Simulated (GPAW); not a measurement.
TaS2 (R-3m), S K edge of atom 2, with 3 Ta at 2.45 Å (pyramidal, site symmetry 3m). Method: GPAW, LDA, excited-electron core hole (neutral cell), 12-atom cell with 6.6 Å between holes, 6×6×6 k points, dipole transitions, Gaussian full width 0.9 eV up to 4 eV, rising linearly to 3.5 eV at 25 eV, without spin-orbit coupling.

```
Ta S
1.0
     1.66000    0.95840    6.09667
    -1.66000    0.95840    6.09667
     0.00000   -1.91680    6.09667
Ta S
1 2
Direct
  0.00000 0.00000 0.00000
  0.75000 0.75000 0.75000
  0.25000 0.25000 0.25000
```

Energy from the lowest empty level; a common scale on which the isotropic spectrum has a mean of 1 over the first 20 eV.

```tsv
E (eV)	curve 1	curve 2
-2.00	0.00	0.00
-1.25	0.00	0.00
-0.50	0.10	0.08
0.25	0.68	0.80
1.00	1.01	1.16
1.75	0.85	0.79
2.50	0.55	0.76
3.25	0.67	1.91
4.00	1.02	1.40
4.75	1.73	0.68
5.50	1.46	0.65
6.25	1.54	1.03
7.00	1.12	0.97
7.75	1.07	0.90
8.50	1.40	1.08
9.25	1.45	1.23
10.00	1.26	1.37
10.75	1.07	1.49
11.50	0.96	1.41
12.25	0.83	1.09
13.00	0.68	0.82
13.75	0.61	0.71
14.50	0.66	0.70
15.25	0.80	0.76
16.00	0.90	0.86
16.75	0.87	0.93
17.50	0.81	0.92
18.25	0.81	0.88
19.00	0.88	0.86
19.75	0.95	0.86
20.50	0.99	0.89
21.25	0.99	0.93
22.00	0.93	0.96
22.75	0.82	0.96
23.50	0.69	0.91
24.25	0.59	0.84
25.00	0.56	0.77
25.75	0.59	0.72
26.50	0.64	0.72
27.25	0.70	0.73
28.00	0.76	0.76
28.75	0.83	0.79
29.50	0.92	0.82
30.25	1.03	0.84
31.00	1.16	0.87
31.75	1.30	0.89
```

The database entry behind the starting cell has ideal inner coordinates that were not refined, so it need not match the best structure at ambient conditions.

The curves are for the electric vector along different Cartesian axes of the cell as given, averaged over the symmetry-equivalent atoms. Which is which?

Curve 1: along z (c), main maxima 1.1 eV (1.01), 4.8 eV (1.75), 6.2 eV (1.55) and 9.0 eV (1.47). Curve 2: along x (⊥ c) (the other in-plane axis gives the same curve within 3 %), main maxima 0.8 eV (1.20), 3.5 eV (2.12) and 10.9 eV (1.50). A K edge sees empty p states; the first features are S p mixed into the empty d states of the Ta neighbours, and the broad ones above probably into the cations' higher empty bands. Each direction probes the empty orbitals that point along it. The primitive cell holds an odd number of electrons, so a spin-paired run has to come out metallic; that is right for a metal, but some such compounds are magnetic or distorted insulators. The structure is a published determination, not relaxed.

Run times and hardware (GPAW, LDA, TaS2, cutoff 430 eV), all on 4 MPI ranks of Arm Neoverse V2, shared host:

| run | atoms | k-mesh | spectrum's k-mesh | empty bands | core hole | wall time |
| --- | --- | --- | --- | --- | --- | --- |
| SCF | 3 | 9×9×9 | – | – | – | 39 s |
| core-level spectrum | 12 | 5×5×5 | 6×6×6 | 161 | XCH | 11 min |

[Banner, clock and machine lines of the logs are left out without a mark of their own.]

[Logs are printed without paths, hosts, clocks, repeated set-up lines and the standing remarks that a program may print on its own settings, such as how far it seeks lower states.]

[Hosts, paths, dates, database ids (printed as entryN), source tags and the programs' standing remarks are cut or masked in the printed files.]

[Lists of maxima count a maximum above −3 eV only where it reaches 4 % of the highest in the window and stands out from its surroundings by 2 % of it (1.5 % where it reaches 55 %); shoulders and weaker maxima are passed over, and of the rest the first, up to two pre-edge ones and the few strongest are named.]
